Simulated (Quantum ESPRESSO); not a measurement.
# Monolayer T-MgBr2: surface electronic structure

Aim: the bands that angle-resolved photoemission would see on monolayer T-MgBr2, and the vacuum level.

Program: Quantum ESPRESSO 7.5. Level of theory: DFT, PBEsol, plane waves, ultrasoft GBRV pseudopotentials, scalar-relativistic, in the first sound run; inputs show where later runs differ. Results are calculated unless marked as measured.

## 1. The structure

The cell holds 3 atoms: 2 Br and 1 Mg. Its edges and angles: a = 3.810 Å, b = 3.810 Å, c = 18.130 Å, α = 90.0°, β = 90.0°, γ = 120.0°. It derives from MgBr2. How the cell was made: sheets cut from a layered crystal; 1 sheet. Regions: L1, 1 atom (1 Br); L2, 1 atom (1 Mg); L3, 1 atom (1 Br). Vacuum lies along c.

## 2. Relaxing the atoms

The cut or typed positions aren't at rest, and spectra shift with geometry, so the relaxation comes first. A dispersion term is on.

relax.in

```
&control
  calculation = 'relax'
  prefix = 'pes'
  outdir = './tmp'
  pseudo_dir = './pp'
  tprnfor = .true.
  nstep = 45
  forc_conv_thr = 0.00117
/
&system
  ibrav = 0
  nat = 3
  ntyp = 2
  ecutwfc = 40.0
  ecutrho = 200.0
  occupations = 'smearing'
  nbnd = 20
  smearing = 'fd'
  degauss = 0.00147
  vdw_corr = 'dft-d3'
  dftd3_version = 4
/
&electrons
  conv_thr = 1.8e-08
  mixing_beta = 0.3
  electron_maxstep = 120
  mixing_mode = 'local-TF'
/
&ions
/
ATOMIC_SPECIES
Br 79.9040 br_pbesol_v1.4.uspp.F.UPF
Mg 24.3050 mg_pbesol_v1.4.uspp.F.UPF
CELL_PARAMETERS angstrom
 3.810000000 0.000000000 0.000000000
 -1.905000000 3.299556788 0.000000000
 0.000000000 0.000000000 18.130000000
ATOMIC_POSITIONS crystal
Br 0.333333333 0.666666667 0.586321015
Mg 0.000000000 0.000000000 0.500000000
Br 0.666666667 0.333333333 0.413678985
K_POINTS automatic
6 6 1 0 0 0
```

Command:

```sh
$ OMP_NUM_THREADS=1 mpirun -n 4 pw.x -nk 4 -in relax.in > relax.out
```

The program printed:

```text
Program PWSCF v.7.5 starts

     This program is part of the open-source Quantum ESPRESSO suite
     for quantum simulation of materials; please cite
         "P. Giannozzi et al., J. Phys.:Condens. Matter 21 395502 (2009);
         "P. Giannozzi et al., J. Phys.:Condens. Matter 29 465901 (2017);
         "P. Giannozzi et al., J. Chem. Phys. 152 154105 (2020);
          URL
     in publications or presentations arising from this work. More details at

     Parallel version (MPI & OpenMP), running on       4 processor cores
     Number of MPI processes:                 4
     Threads/MPI process:                     1

     MPI processes distributed on     1 nodes
     39059 MiB available memory on the printing compute node when the environment starts

     Current dimensions of program PWSCF are:
     Max number of different atomic species (ntypx) = 10
     Max number of k-points (npk) =  40000
     Max angular momentum in pseudopotentials (lmaxx) =  4
     Message from routine setup:
     using ibrav=0 with symmetry is DISCOURAGED, use correct ibrav instead

     K-points division:     npool     =       4
     Subspace diagonalization in iterative solution of the eigenvalue problem:
     a serial algorithm will be used

     G-vector sticks info
     --------------------
     sticks:   dense  smooth     PW     G-vecs:    dense   smooth      PW
     Sum         721     583    163                73403    52667    8505

     Using Slab Decomposition

     bravais-lattice index     =            0
     lattice parameter (alat)  =       7.1999  a.u.
     unit-cell volume          =    1538.0661 (a.u.)^3
     number of atoms/cell      =            3
     number of atomic types    =            2
     number of electrons       =        24.00
     number of Kohn-Sham states=           20
     kinetic-energy cutoff     =      40.0000  Ry
     charge density cutoff     =     200.0000  Ry
     scf convergence threshold =      1.8E-08
     mixing beta               =       0.3000
     number of iterations used =            8  local-TF  mixing
     energy convergence thresh.=      1.0E-04
     force convergence thresh. =      1.2E-03
     Exchange-correlation= SLA  PW   PSX  PSC
                           (   1   4  10   8   0   0   0)
     nstep                     =           45

     celldm(1)=   7.199857  celldm(2)=   0.000000  celldm(3)=   0.000000
     celldm(4)=   0.000000  celldm(5)=   0.000000  celldm(6)=   0.000000

     crystal axes: (cart. coord. in units of alat)
               a(1) = (   1.000000   0.000000   0.000000 )
               a(2) = (  -0.500000   0.866025   0.000000 )
               a(3) = (   0.000000   0.000000   4.758530 )

     reciprocal axes: (cart. coord. in units 2 pi/alat)
               b(1) = (  1.000000  0.577350 -0.000000 )
               b(2) = (  0.000000  1.154701  0.000000 )
               b(3) = (  0.000000 -0.000000  0.210149 )

     PseudoPot. # 1 for Br read from file:
     ./pp/br_pbesol_v1.4.uspp.F.UPF
     Pseudo is Ultrasoft + core correction, Zval =  7.0
     Generated by new atomic code, or converted to UPF format
     Using radial grid of  879 points,  6 beta functions with:
                l(1) =   0
                l(2) =   0
                l(3) =   1
                l(4) =   1
                l(5) =   2
                l(6) =   2
     Q(r) pseudized with  8 coefficients,  rinner =    1.200   1.200   1.200
                                                       1.200   1.200

     PseudoPot. # 2 for Mg read from file:
     ./pp/mg_pbesol_v1.4.uspp.F.UPF
     Pseudo is Ultrasoft, Zval = 10.0
     Generated by new atomic code, or converted to UPF format
     Using radial grid of  821 points,  7 beta functions with:
                l(1) =   0
                l(2) =   0
                l(3) =   0
                l(4) =   1
                l(5) =   1
                l(6) =   2
                l(7) =   2
     Q(r) pseudized with  8 coefficients,  rinner =    1.200   1.200   1.200
                                                       1.200   1.200

     atomic species   valence    mass     pseudopotential
     Br                7.00    79.90400     Br( 1.00)
     Mg               10.00    24.30500     Mg( 1.00)

     12 Sym. Ops., with inversion, found

   Cartesian axes

     site n.     atom                  positions (alat units)
         1        Br     tau(   1) = (  -0.0000000   0.5773503   2.7900262  )
         2        Mg     tau(   2) = (   0.0000000   0.0000000   2.3792651  )
         3        Br     tau(   3) = (   0.5000000   0.2886751   1.9685039  )

     --------------------------------------------
     DFT-D3 Dispersion Correction (3-body terms):
     --------------------------------------------
       Reference C6 values for interpolation:

         atom   Coordination number   C6
         Mg         0.000          1366.75
         Mg         0.963           902.54
         Mg         1.950           351.12
         Br         0.000           334.26
         Br         0.997           338.48

       Values used:

         atom   Coordination number  R0_AB[au]  C6      C8
         Br         3.206            3.181    338.47  21401.43
         Mg         6.446            3.292    351.12  31436.69
         Br         3.206            3.181    338.47  21401.43

         Molecular C6 ( Ry / a.u.^6 ) =      3020.53

     number of k points=     7  Fermi-Dirac smearing, width (Ry)=  0.0015
                       cart. coord. in units 2pi/alat
        k(    1) = (   0.0000000   0.0000000   0.0000000), wk =   0.0555556
        k(    2) = (   0.0000000   0.1924501   0.0000000), wk =   0.3333333
        k(    3) = (   0.0000000   0.3849002   0.0000000), wk =   0.3333333
        k(    4) = (   0.0000000  -0.5773503   0.0000000), wk =   0.1666667
        k(    5) = (   0.1666667   0.2886751   0.0000000), wk =   0.3333333
        k(    6) = (   0.1666667   0.4811252   0.0000000), wk =   0.6666667
        k(    7) = (   0.3333333   0.5773503   0.0000000), wk =   0.1111111

     Dense  grid:    73403 G-vectors     FFT dimensions: (  36,  36, 160)

     Smooth grid:    52667 G-vectors     FFT dimensions: (  30,  30, 144)

     Estimated max dynamical RAM per process >     120.49 MB

     Estimated total dynamical RAM >     428.20 MB

     Initial potential from superposition of free atoms

     starting charge      23.6997, renormalised to      24.0000

     negative rho (up, down):  4.376E-04 0.000E+00
     Starting wfcs are   13 randomized atomic wfcs +    7 random wfcs

     total cpu time spent up to now is        2.7 secs

[...]
the Fermi energy is    -1.1766 ev

!    total energy              =    -206.50523650 Ry
     estimated scf accuracy    <          4.2E-10 Ry
     smearing contrib. (-TS)   =       0.00000000 Ry
     internal energy E=F+TS    =    -206.50523650 Ry

     The total energy is F=E-TS. E is the sum of the following terms:
     one-electron contribution =    -640.31455284 Ry
     hartree contribution      =     318.30899079 Ry
     xc contribution           =     -56.07180829 Ry
     ewald contribution        =     171.60488502 Ry
     DFT-D3 Dispersion         =      -0.03275118 Ry

     convergence has been achieved in  11 iterations

[...]
Forces acting on atoms (cartesian axes, Ry/au):

     atom    1 type  1   force =    -0.00000000   -0.00000000    0.00011303
     atom    2 type  2   force =     0.00000000   -0.00000000    0.00000000
     atom    3 type  1   force =    -0.00000000   -0.00000000   -0.00011303

     Total force =     0.000160     Total SCF correction =     0.000043
     SCF correction compared to forces is large: reduce conv_thr to get better values
     Energy error            =      1.3E-04 Ry
     Gradient error          =      1.1E-04 Ry/Bohr

     number of scf cycles    =   6
     number of bfgs steps    =   5

     energy             old  =    -206.5051052026 Ry
     energy             new  =    -206.5052364967 Ry

     CASE: energy            _new < energy            _old

     new trust radius        =       0.0009220600 bohr
     new conv_thr            =       0.0000000002 Ry

ATOMIC_POSITIONS (crystal)
Br               0.3333333330        0.6666666670        0.5827397442
Mg               0.0000000000        0.0000000000        0.5000000000
Br               0.6666666670        0.3333333330        0.4172602558

     XML data file
     NEW-OLD atomic charge density approx. for the potential

     negative rho (up, down):  7.946E-05 0.000E+00

     total cpu time spent up to now is       87.7 secs

     per-process dynamical memory:    66.3 Mb

     Self-consistent Calculation

     iteration #  1     ecut=    40.00 Ry     beta= 0.30
     Davidson diagonalization with overlap
     ethr =  1.00E-06,  avg # of iterations =  2.0

     Threshold (ethr) on eigenvalues was too large:
     Diagonalizing with lowered threshold

     Davidson diagonalization with overlap
     ethr =  6.72E-09,  avg # of iterations =  5.0

     negative rho (up, down):  7.954E-05 0.000E+00

     total cpu time spent up to now is       90.0 secs

     total energy              =    -206.50523658 Ry
     estimated scf accuracy    <       0.00000004 Ry

     iteration #  2     ecut=    40.00 Ry     beta= 0.30
     Davidson diagonalization with overlap
     ethr =  1.62E-10,  avg # of iterations =  5.1

     negative rho (up, down):  8.040E-05 0.000E+00

     total cpu time spent up to now is       91.4 secs

     total energy              =    -206.50523660 Ry
     estimated scf accuracy    <       0.00000003 Ry

     iteration #  3     ecut=    40.00 Ry     beta= 0.30
     Davidson diagonalization with overlap
     ethr =  1.36E-10,  avg # of iterations =  2.0

     negative rho (up, down):  8.043E-05 0.000E+00

     total cpu time spent up to now is       92.7 secs

     total energy              =    -206.50523660 Ry
     estimated scf accuracy    <          1.5E-09 Ry

     iteration #  4     ecut=    40.00 Ry     beta= 0.30
     Davidson diagonalization with overlap
     ethr =  6.32E-12,  avg # of iterations =  4.9

     negative rho (up, down):  8.046E-05 0.000E+00

     total cpu time spent up to now is       94.2 secs

     total energy              =    -206.50523661 Ry
     estimated scf accuracy    <          9.3E-10 Ry

     iteration #  5     ecut=    40.00 Ry     beta= 0.30
     Davidson diagonalization with overlap
     ethr =  3.86E-12,  avg # of iterations =  1.3

     negative rho (up, down):  8.062E-05 0.000E+00

     total cpu time spent up to now is       95.3 secs

     total energy              =    -206.50523660 Ry
     estimated scf accuracy    <          7.9E-10 Ry

     iteration #  6     ecut=    40.00 Ry     beta= 0.30
     Davidson diagonalization with overlap
     ethr =  3.27E-12,  avg # of iterations =  1.0

     negative rho (up, down):  7.942E-05 0.000E+00

     total cpu time spent up to now is       96.0 secs

     End of self-consistent calculation

          k = 0.0000 0.0000 0.0000 (  6603 PWs)   bands (ev):

[...]
4.1678   5.0188   5.0188   5.2483

          k = 0.0000 0.1925 0.0000 (  6581 PWs)   bands (ev):

[...]
4.0973   4.8090   5.1181   5.4884

          k = 0.0000 0.3849 0.0000 (  6570 PWs)   bands (ev):

[...]
4.7331   5.3455   5.6073   5.7798

          k = 0.0000-0.5774 0.0000 (  6588 PWs)   bands (ev):

   -77.7109 -44.6703 -44.6679 -44.6678 -16.9943 -16.8502  -7.3729  -6.7999
    -5.1753  -5.0659  -4.5572  -4.3752   1.5135   2.7903   3.3014   4.6920
     5.7058   6.0892   6.2426   6.5607

          k = 0.1667 0.2887 0.0000 (  6559 PWs)   bands (ev):

   -77.7109 -44.6689 -44.6682 -44.6676 -17.2747 -16.9104  -6.7647  -5.9958
    -5.5140  -4.7075  -4.5599  -4.2636   2.5939   3.4310   3.4905   4.3259
     4.4531   4.9067   5.1519   5.5635

          k = 0.1667 0.4811 0.0000 (  6581 PWs)   bands (ev):

   -77.7109 -44.6699 -44.6682 -44.6679 -17.0079 -16.8386  -7.1158  -6.5763
    -5.6855  -5.2208  -4.7379  -4.4052   2.2535   3.5388   3.9788   4.6087
     5.3178   5.5675   6.1785   6.3602

          k = 0.3333 0.5774 0.0000 (  6567 PWs)   bands (ev):

   -77.7109 -44.6693 -44.6693 -44.6679 -16.8649 -16.8649  -6.9041  -6.3765
    -6.3765  -5.7367  -4.6058  -4.6058   2.5088   4.1748   4.1748   5.6119
     6.0765   6.0765   6.1792   6.5599

     the Fermi energy is    -1.1773 ev

!    total energy              =    -206.50523661 Ry
     estimated scf accuracy    <          1.2E-10 Ry
     smearing contrib. (-TS)   =       0.00000000 Ry
     internal energy E=F+TS    =    -206.50523661 Ry

     The total energy is F=E-TS. E is the sum of the following terms:
     one-electron contribution =    -640.23104848 Ry
     hartree contribution      =     318.26686858 Ry
     xc contribution           =     -56.07147755 Ry
     ewald contribution        =     171.56316939 Ry
     DFT-D3 Dispersion         =      -0.03274855 Ry

     convergence has been achieved in   6 iterations

     negative rho (up, down):  7.942E-05 0.000E+00

     Forces acting on atoms (cartesian axes, Ry/au):

     atom    1 type  1   force =     0.00000000    0.00000000    0.00000387
     atom    2 type  2   force =     0.00000000    0.00000000    0.00000000
     atom    3 type  1   force =     0.00000000    0.00000000   -0.00000387

     Total force =     0.000005     Total SCF correction =     0.000029
     SCF correction compared to forces is large: reduce conv_thr to get better values
     Energy error            =      1.2E-07 Ry
     Gradient error          =      3.9E-06 Ry/Bohr

     bfgs converged in   7 scf cycles and   6 bfgs steps
     (criteria: energy <  1.0E-04 Ry, force <  1.2E-03 Ry/Bohr)

     End of BFGS Geometry Optimization

     Final energy             =    -206.5052366134 Ry

     File ./tmp/pes.bfgs deleted, as requested
Begin final coordinates

ATOMIC_POSITIONS (crystal)
Br               0.3333333330        0.6666666670        0.5827397442
Mg               0.0000000000        0.0000000000        0.5000000000
Br               0.6666666670        0.3333333330        0.4172602558
End final coordinates

     XML data file, charge density, pseudopotentials, collected wavefunctions

     Called by init_run:

     Called by electrons:

     Called by c_bands:

     Called by *egterg:

     Called by h_psi:
                                        0.00s GPU  (     717 calls)

     General routines

     Parallel routines

=------------------------------------------------------------------------------=
   JOB DONE.
=------------------------------------------------------------------------------=
```

The job ended after 97 s (4 MPI ranks of Intel Xeon 6975P-C (Granite Rapids), shared host; 6.4 min of CPU time).

Step by step:

```csv
step,energy less that of the first step (eV),largest force (eV/Å)
1,0.0000,0.3717
2,-0.0054,0.3306
3,-0.0106,0.2840
4,-0.0168,0.2128
5,-0.0228,0.1031
6,-0.0246,0.0029
7,-0.0246,0.0001
```

The atoms that moved most (Å):

```csv
atom,dx,dy,dz,length
Br1,0.000,0.000,-0.065,0.065
Br3,0.000,0.000,0.065,0.065
```

Final coordinates:

```cif
data_structure
_symmetry_space_group_name_H-M 'P 1'
_symmetry_Int_Tables_number 1
_cell_length_a 3.8100
_cell_length_b 3.8100
_cell_length_c 18.1300
_cell_angle_alpha 90.000
_cell_angle_beta 90.000
_cell_angle_gamma 120.000
_cell_volume 227.92
loop_
_atom_site_label
_atom_site_type_symbol
_atom_site_fract_x
_atom_site_fract_y
_atom_site_fract_z
_atom_site_occupancy
Br1 Br 0.33333 0.66667 0.58274 1
Mg2 Mg 0.00000 0.00000 0.50000 1
Br3 Br 0.66667 0.33333 0.41726 1
```

Numbers from this step:

```yaml
free_energy: -2809.6469 eV
fermi_energy: -1.177 eV
gap_on_the_k_mesh: 4.846 eV
```

The relaxation ends 8.2 meV an atom lower, with a largest force of 1.0e-4 eV/Å.

[end of part 1 of 5]

[Logs are printed without paths, hosts, clocks, repeated set-up lines and the standing remarks that a program may print on its own settings, such as how far it seeks lower states.]

[Hosts, paths, dates, database ids (printed as entryN), source tags and the programs' standing remarks are cut or masked in the printed files.]

[Maps of the electrostatic potential energy from the unnamed code leave out the sawtooth potential of an applied field or a dipole correction, so their vacuum need not be flat; work functions include it.]
